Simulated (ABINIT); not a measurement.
**A GW chain in ABINIT: LiTaO3 (R3c)**

Wanted: ground state, empty states, screening and self-energy for LiTaO3 (R3c).

Calculated with ABINIT 10.8.3; LDA and many-body steps on it, plane waves.

Most raw output is cut from this account.

## 1. The starting structure

It takes space group R3c (No. 161, trigonal). Conventional cell: a = 5.154 Å, b = 5.154 Å, c = 13.783 Å, α = 90.00°, β = 90.00°, γ = 120.00°. Nearest to Li lie 6 O at 2.04 to 2.31 Å. Ta has 6 O at 1.91 to 2.07 Å nearest. Nearest to O lie 2 Ta at 1.91 to 2.07 Å and 2 Li at 2.04 to 2.31 Å. Farther neighbours and most contacts between anions are not listed.

The cell and positions come from the Crystallography Open Database and are kept as given unless a step says otherwise. Spin-orbit coupling is left out unless a step names it.

## 2. Ground state

This step: ABINIT 10.8.3; DFT, LDA, plane waves, norm-conserving pseudopotentials.

The ground-state density comes first.

Input file run.abi:

```
acell 3*1.0 Angstrom
rprim 
  2.576999999999 1.487831643701 4.594333333300
  -2.576999999999 1.487831643701 4.594333333300
  -0.000000000000 -2.975663287402 4.594333333300
ntypat 3
znucl 3 73 8
natom 10
typat 1 1 2 2 3 3 3 3 3 3
xred 
  0.280800000000 0.280800000000 0.280800000000
  0.780800000000 0.780800000000 0.780800000000
  0.000900000000 0.000900000000 0.000900000000
  0.500900000000 0.500900000000 0.500900000000
  0.119270000000 0.363700000000 0.726430000000
  0.726430000000 0.119270000000 0.363700000000
  0.363700000000 0.726430000000 0.119270000000
  0.226430000000 0.863700000000 0.619270000000
  0.863700000000 0.619270000000 0.226430000000
  0.619270000000 0.226430000000 0.863700000000
pp_dirpath "pseudos"
pseudos "Li.upf, Ta.upf, O.upf"
ecut 36
ngkpt 6 6 6
nshiftk 1
shiftk 0 0 0
kptopt 1
chksymbreak 0
nband 43
occopt 1
tolvrs 1e-10
nstep 60
prtwf 0
optforces 0
optstress 0
indata_prefix "in"
outdata_prefix "out"
tmpdata_prefix "tmp"
```

The run is started by

```
> OMP_NUM_THREADS=1 mpirun -n 4 abinit run.abi > log
```

Elapsed: 3.3 min, on 4 MPI ranks of Arm Neoverse V1, shared host; peak memory 0.59 GiB; 13 min of CPU time.

Numbers from this step:

```
total energy               : -6644.0503 eV
gap                        : 3.796 eV
k of the valence top       : 0.1667, 0.1667, 0.1667
k of the conduction bottom : 0, 0, 0
least direct gap           : 3.817 eV
```

The gap is indirect, with the least direct gap 0.02 eV higher.

## 3. Bands along the symmetry lines

Levels along a band path, at the cheap level, show where the edges lie and whether the meshes to come will hold them.

run.abi: that of step 2 with these lines changed.

```diff
@@ -23,14 +23,45 @@
 ecut 36
-ngkpt 6 6 6
-nshiftk 1
-shiftk 0 0 0
-kptopt 1
-chksymbreak 0
-nband 43
-occopt 1
-tolvrs 1e-10
-nstep 60
+iscf -2
+irdden 1
+kptopt 0
+nkpt 31
+kpt 
+  0.00000000 0.00000000 0.00000000
+  -0.12500000 -0.12500000 -0.12500000
+  -0.25000000 -0.25000000 -0.25000000
+  -0.37500000 -0.37500000 -0.37500000
+  -0.50000000 -0.50000000 -0.50000000
+  -0.50000000 -0.43414546 -0.56585454
+  -0.50000000 -0.36829091 -0.63170909
+  -0.50000000 -0.30243636 -0.69756363
+  -0.50000000 -0.23658182 -0.76341818
+  -0.23658182 0.23658182 -0.50000000
+  -0.17743636 0.17743636 -0.50000000
+  -0.11829091 0.11829091 -0.50000000
+  -0.05914546 0.05914546 -0.50000000
+  0.00000000 0.00000000 -0.50000000
+  0.00000000 0.00000000 -0.37500000
+  0.00000000 0.00000000 -0.25000000
+  0.00000000 0.00000000 -0.12500000
+  0.00000000 0.00000000 0.00000000
+  0.00000000 0.09207273 -0.09207273
+  0.00000000 0.18414546 -0.18414546
+  0.00000000 0.27621818 -0.27621818
+  -0.00000000 0.36829091 -0.36829091
+  -0.36829091 0.00000000 -0.63170909
+  -0.40121818 0.00000000 -0.59878182
+  -0.43414546 0.00000000 -0.56585454
+  -0.46707273 0.00000000 -0.53292727
+  -0.50000000 0.00000000 -0.50000000
+  -0.37500000 0.00000000 -0.37500000
+  -0.25000000 0.00000000 -0.25000000
+  -0.12500000 0.00000000 -0.12500000
+  0.00000000 0.00000000 0.00000000
+istwfk *1
+nband 48
+nbdbuf 9
+tolwfr 1e-07
+nstep 50
 prtwf 0
-optforces 0
-optstress 0
+prtvol 0
 indata_prefix "in"
```

Run time: 69 s. Hardware: 4 MPI ranks; peak memory 0.5 GiB.

Numbers from this step:

```
gap                        : 3.798 eV
k of the valence top       : -0.125, -0.125, -0.125
k of the conduction bottom : 0, 0, 0
least direct gap           : 3.817 eV
```

The gap is 3.798 eV, +0.002 eV from the run before at this level.

Electronic bands along the path, in eV, zero at the top of the highest filled band:

| point | band 31 | band 32 | band 33 | band 34 | band 35 | band 36 | band 37 | band 38 |
| --- | --- | --- | --- | --- | --- | --- | --- | --- |
| Γ | -0.49 | -0.38 | -0.02 | -0.02 | 3.80 | 3.80 | 4.15 | 5.88 |
| halfway | -0.53 | -0.53 | -0.02 | -0.02 | 4.42 | 4.42 | 4.46 | 5.98 |
| T | -0.30 | -0.30 | -0.30 | -0.30 | 5.17 | 5.17 | 5.47 | 5.47 |
| halfway | -0.58 | -0.58 | -0.29 | -0.29 | 4.76 | 4.76 | 5.35 | 5.35 |
| H2 | -0.70 | -0.70 | -0.31 | -0.31 | 4.37 | 4.37 | 5.22 | 5.22 |
| jump to H0 | -0.70 | -0.70 | -0.31 | -0.31 | 4.37 | 4.37 | 5.22 | 5.22 |
| halfway | -0.48 | -0.48 | -0.21 | -0.21 | 4.36 | 4.36 | 5.28 | 5.28 |
| L | -0.35 | -0.35 | -0.24 | -0.24 | 4.60 | 4.60 | 5.27 | 5.27 |
| halfway | -0.41 | -0.36 | -0.18 | -0.07 | 4.08 | 4.11 | 4.53 | 5.78 |
| Γ | -0.49 | -0.38 | -0.02 | -0.02 | 3.80 | 3.80 | 4.15 | 5.88 |
| halfway | -0.45 | -0.35 | -0.29 | -0.03 | 4.13 | 4.40 | 4.55 | 5.47 |
| S0 | -0.84 | -0.52 | -0.44 | -0.15 | 4.00 | 4.53 | 5.20 | 5.26 |
| jump to S2 | -0.84 | -0.52 | -0.44 | -0.15 | 4.00 | 4.53 | 5.20 | 5.26 |
| halfway | -0.85 | -0.65 | -0.42 | -0.20 | 3.87 | 4.52 | 5.16 | 5.22 |
| F | -0.89 | -0.58 | -0.45 | -0.26 | 3.86 | 4.51 | 5.12 | 5.19 |
| halfway | -0.58 | -0.40 | -0.21 | -0.10 | 3.89 | 4.52 | 4.71 | 5.32 |
| Γ | -0.49 | -0.38 | -0.02 | -0.02 | 3.80 | 3.80 | 4.15 | 5.88 |

## 4. Empty states on the mesh, 2×2×2 mesh, 217 bands

The sums over transitions need many empty states on a uniform mesh; this step solves for them.

Input file run.abi:

```
acell 3*1.0 Angstrom
rprim 
  2.576999999999 1.487831643701 4.594333333300
  -2.576999999999 1.487831643701 4.594333333300
  -0.000000000000 -2.975663287402 4.594333333300
ntypat 3
znucl 3 73 8
natom 10
typat 1 1 2 2 3 3 3 3 3 3
xred 
  0.280800000000 0.280800000000 0.280800000000
  0.780800000000 0.780800000000 0.780800000000
  0.000900000000 0.000900000000 0.000900000000
  0.500900000000 0.500900000000 0.500900000000
  0.119270000000 0.363700000000 0.726430000000
  0.726430000000 0.119270000000 0.363700000000
  0.363700000000 0.726430000000 0.119270000000
  0.226430000000 0.863700000000 0.619270000000
  0.863700000000 0.619270000000 0.226430000000
  0.619270000000 0.226430000000 0.863700000000
pp_dirpath "pseudos"
pseudos "Li.upf, Ta.upf, O.upf"
ecut 36
ngkpt 2 2 2
nshiftk 1
shiftk 0 0 0
kptopt 1
chksymbreak 0
iscf -2
irdden 1
istwfk *1
nband 217
nbdbuf 18
tolwfr 1e-09
nstep 60
prtvol 0
indata_prefix "in"
outdata_prefix "out"
tmpdata_prefix "tmp"
```

It took 88 s on 4 MPI ranks; peak memory 0.51 GiB; 5.8 min of CPU time.

Numbers from this step:

* gap: 3.817 eV
* k of the valence top: 0, 0, 0
* k of the conduction bottom: 0, 0, 0
* least direct gap: 3.817 eV
* k points computed: 4
* lowest point of the top converged band, above the valence top: 69.9539 eV

On this mesh the gap is 3.817 eV.

## 5. Screening, 2×2×2 mesh, 199 bands, screening to 106.1 eV

The RPA dielectric matrix is built and inverted for each q.

This step: RPA screening on LDA, plane waves, norm-conserving pseudopotentials.

run.abi: that of step 4 with these lines changed.

```diff
@@ -28,10 +28,11 @@
 chksymbreak 0
-iscf -2
-irdden 1
 istwfk *1
-nband 217
-nbdbuf 18
-tolwfr 1e-09
-nstep 60
-prtvol 0
+occopt 1
+irdwfk 1
+optdriver 3
+nband 199
+ecuteps 3.9
+inclvkb 2
+awtr 1
+symchi 1
 indata_prefix "in"
```

Elapsed: 87 s, on 4 MPI ranks; peak memory 2.2 GiB.

Numbers from this step:

- ε∞ with local fields, on this mesh, along the program's q direction: 5.279
- the same without local fields: 5.711
- plasma frequency: 29.78 eV
- plane waves in the screening matrix: 277

Local fields lower ε∞ by 8 %. On a Γ-centred mesh this coarse the value itself is usually too large, while a short band sum pulls it down.

## 6. Self-energy, 2×2×2 mesh, 199 bands, screening to 106.1 eV

The self-energy is evaluated for the states that the input lists, and the levels follow from it, in one-shot runs by the linearised quasiparticle equation.

This step: G0W0 on LDA, plane waves, norm-conserving pseudopotentials.

run.abi: that of step 5 with these lines changed.

```diff
@@ -31,8 +31,21 @@
 irdwfk 1
-optdriver 3
+optdriver 4
 nband 199
+gwcalctyp 0
+ecutsigx 36
+symsigma 1
+nkptgw 4
+kptgw 
+  0.0000000000 0.0000000000 0.0000000000
+  0.5000000000 0.0000000000 0.0000000000
+  0.5000000000 0.5000000000 0.0000000000
+  0.5000000000 0.5000000000 0.5000000000
+bdgw 
+  17 40
+  17 40
+  17 40
+  17 40
 ecuteps 3.9
-inclvkb 2
-awtr 1
-symchi 1
+irdscr 1
+ppmodel 1
 indata_prefix "in"
```

The job ended after 1.9 min (4 MPI ranks; peak memory 2.4 GiB; 7.7 min of CPU time).

This step gave:

* G0W0 gap on the mesh: 5.686 eV
* starting gap on the mesh: 3.817 eV
* k of the valence top: 0, 0, 0
* k of the conduction bottom: 0, 0, 0
* Z at the valence top: 0.786
* Z at the conduction bottom: 0.834
* least direct G0W0 gap on the computed points: 5.686 eV

The gap on the mesh goes from 3.82 eV to 5.69 eV, a correction of +1.87 eV. The start differs from the 3.80 eV found before because the two sample other k points.

Limits: finite bands, cutoff and mesh; no spin-orbit coupling; coarse k mesh. v1 is the top filled band, c1 the lowest empty one. Levels before and after the correction, in eV, zero at the valence-band top of each column:

|  | conduction bottom | valence top |
| --- | --- | --- |
| Kohn-Sham | 3.82 | 0.00 |
| G0W0 | 5.69 | 0.00 |

|  | level | energy (eV) |
| --- | --- | --- |
| Kohn-Sham | Γ v4 | -0.468 |
| Kohn-Sham | Γ v3 | -0.362 |
| Kohn-Sham | Γ v2-v1 | 0.000 |
| Kohn-Sham | Γ c1-c2 | 3.817 |
| Kohn-Sham | Γ c3 | 4.167 |
| Kohn-Sham | Γ c4 | 5.900 |
| G0W0 | Γ v4 | -0.499 |
| G0W0 | Γ v3 | -0.365 |
| G0W0 | Γ v2-v1 | 0.000 |
| G0W0 | Γ c1-c2 | 5.686 |
| G0W0 | Γ c3 | 6.002 |
| G0W0 | Γ c4 | 7.969 |

## 7. Where the time went

Times are wall times on 4 MPI ranks of Arm Neoverse V1, shared host, good to a factor of about two.

| step | time | share | memory (GiB) |
| --- | --- | --- | --- |
| ground state | 3.3 min | 35 % | 0.59 |
| bands along the symmetry lines | 69 s | 12 % | 0.5 |
| empty states on the mesh | 88 s | 16 % | 0.51 |
| screening | 87 s | 16 % | 2.2 |
| self-energy | 1.9 min | 21 % | 2.4 |

## 8. Outcome

* LDA gap: 3.80 eV, indirect (only 21 meV under the direct gap)
* G0W0 gap on the mesh: 5.69 eV
* G0W0 gap over the zone (rigid shift): 5.67 eV
* GW settings: 2×2×2 mesh, 199 bands, screening to 106.1 eV, Godby-Needs plasmon pole
* known limits: not at the basis limit; no spin-orbit coupling; coarse k mesh

G0W0 moves the gap on the mesh from 3.82 eV to 5.69 eV (+1.87 eV), with Z of 0.79 and 0.83 at the edges. The mesh misses the band edges by 0.02 eV in all; a rigid shift gives 5.67 eV for the zone. Local fields lower the RPA ε∞ on this mesh from 5.71 to 5.28; a Γ-centred mesh this coarse tends to raise both, most where the direct gap is narrow, while a short band sum lowers them. The dearest step here is «ground state». Bands and cutoff are finite, so the gap is not at the basis limit. The miss can reach some tenths of an eV and take either sign; the mesh is an error of its own. The 2×2×2 mesh is coarse for this cell, which bears on the long-range parts of exchange and screening. The many-body steps are scalar-relativistic: spin-orbit coupling is not in them.

[Paths, hosts, dates, memory and timing lines, banners, echoed tables and standing remarks are left out of the program output.]

[Logs are printed without paths, hosts, clocks, repeated set-up lines and the standing remarks that a program may print on its own settings, such as how far it seeks lower states.]

[Runs of the session that timed out or met a known fault of the program may be left out.]

[Hosts, paths, dates, database ids (printed as entryN), source tags and the programs' standing remarks are cut or masked in the printed files.]

[G0W0 gaps are taken among the corrected bands and points alone; a level outside them can change the order at an edge.]

[Where the unnamed code stands beside ABINIT at settings called matched, ABINIT's density can come from a denser mesh and the files from another edition; pairs whose starting gaps differed by over 0.03 eV were left out, so agreement reads better than it is.]
